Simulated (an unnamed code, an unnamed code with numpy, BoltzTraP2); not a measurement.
# NiO: Seebeck coefficient, 900 K against p-type doping, fitted and tested on a withheld row

System: NiO, 1 Ni and 1 O in the cell, space group Fm-3m. Cell as run: a = 2.950, b = 2.950, c = 2.950 Å, angles 60.0, 60.0, 60.0°, 2 atoms. From the study “NiO: band edges, effective masses and transport”.

Method: DFT PBE+U, scalar-relativistic, plane waves, PAW (unnamed code). Settings shared by all rows: cutoff 420 eV, Gaussian occupations. Semilocal functionals usually give gaps that are too small, and light masses that are too light along with them. The cell is held at the given size, where this functional leaves a pressure of 14.3 GPa; gaps, masses and elastic constants belong to that cell. With a net moment the two band edges can belong to opposite spins, so this gap need not be an optical one.

Boltzmann transport in rigid bands with a constant relaxation time, without phonon drag. Mean of the diagonal.

The table, with one value held back:

```csv
p-type doping (cm⁻³),"Seebeck coefficient, 900 K (μV/K)"
1.000e17,1028.2
1.000e18,?
3.000e18,735.2
1.000e19,631.5
3.000e19,536.9
1.000e20,433.5
3.000e20,339.7
1.000e21,238.8
```

Q: Fit the rows given and predict the Seebeck coefficient, 900 K at p-type doping = 1.000e18 cm⁻³.

**Law.** For a non-degenerate semiconductor the Seebeck coefficient moves by (k/e) ln 10 = 198 μV/K for each decade of carriers, a straight line in log10 n. Only rows with |S| over 200 μV/K (a picked bound, near the onset of degeneracy) and past any maximum of |S| are used. In symbols, S = c0 + c1 log10 n, with Seebeck coefficient, 900 K in μV/K.

**Fit.** Least squares on 7 rows: the means are 19.3473 for log10 n and 563.4 for the value; the sums about the means are Sxx = 10.8383 and Sxy = -2141.6. So c1 = Sxy/Sxx = -197.595 and c0 = 563.4 − c1 × 19.3473 = 4386.32.

```csv
p-type doping (cm⁻³),log10 n,computed,fit,computed − fit
1.000e17,17,1028.2,1027.20,1.00
3.000e18,18.477,735.2,735.36,-0.16
1.000e19,19,631.5,632.01,-0.51
3.000e19,19.477,536.9,537.76,-0.86
1.000e20,20,433.5,434.42,-0.92
3.000e20,20.477,339.7,340.17,-0.47
1.000e21,21,238.8,236.82,1.98
```

The slope is -198 μV/K a decade, 100 % of the non-degenerate 198.

**Prediction.** At p-type doping = 1.000e18 cm⁻³, log10 n = 18, so the law predicts 829.61 μV/K. The computed value is 829.8 μV/K, 0.19 above the prediction (under 0.1 % of it). The row lies between fitted rows, so this is an interpolation. The miss is smaller than the rms residual of the fit, 1.00.

Wall times in the study that this comes from, which may hold more runs than are used here (unnamed code, PBE+U, spin-polarised, NiO, 2 atoms, cutoff 420 eV), all on 4 threads of AMD EPYC 7R43 (Zen 3), shared host:

| run | k-mesh | dense mesh | wall time |
| --- | --- | --- | --- |
| SCF | 8×8×8 | – | 2.8 s |
| SCF | 12×12×12 | – | 3.3 s |
| SCF, dense-mesh levels and bands, from a saved state | 12×12×12 | 24×24×24 | 5.6 s |
| SCF and states at listed k-points, from a saved state | 12×12×12 | – | 2.9 s |

[Launcher and loader lines and one remark on files are left out of these logs.]

[Logs are printed without paths, hosts, clocks, repeated set-up lines and the standing remarks that a program may print on its own settings, such as how far it seeks lower states.]

[Hosts, paths, dates, database ids (printed as entryN), source tags and the programs' standing remarks are cut or masked in the printed files.]
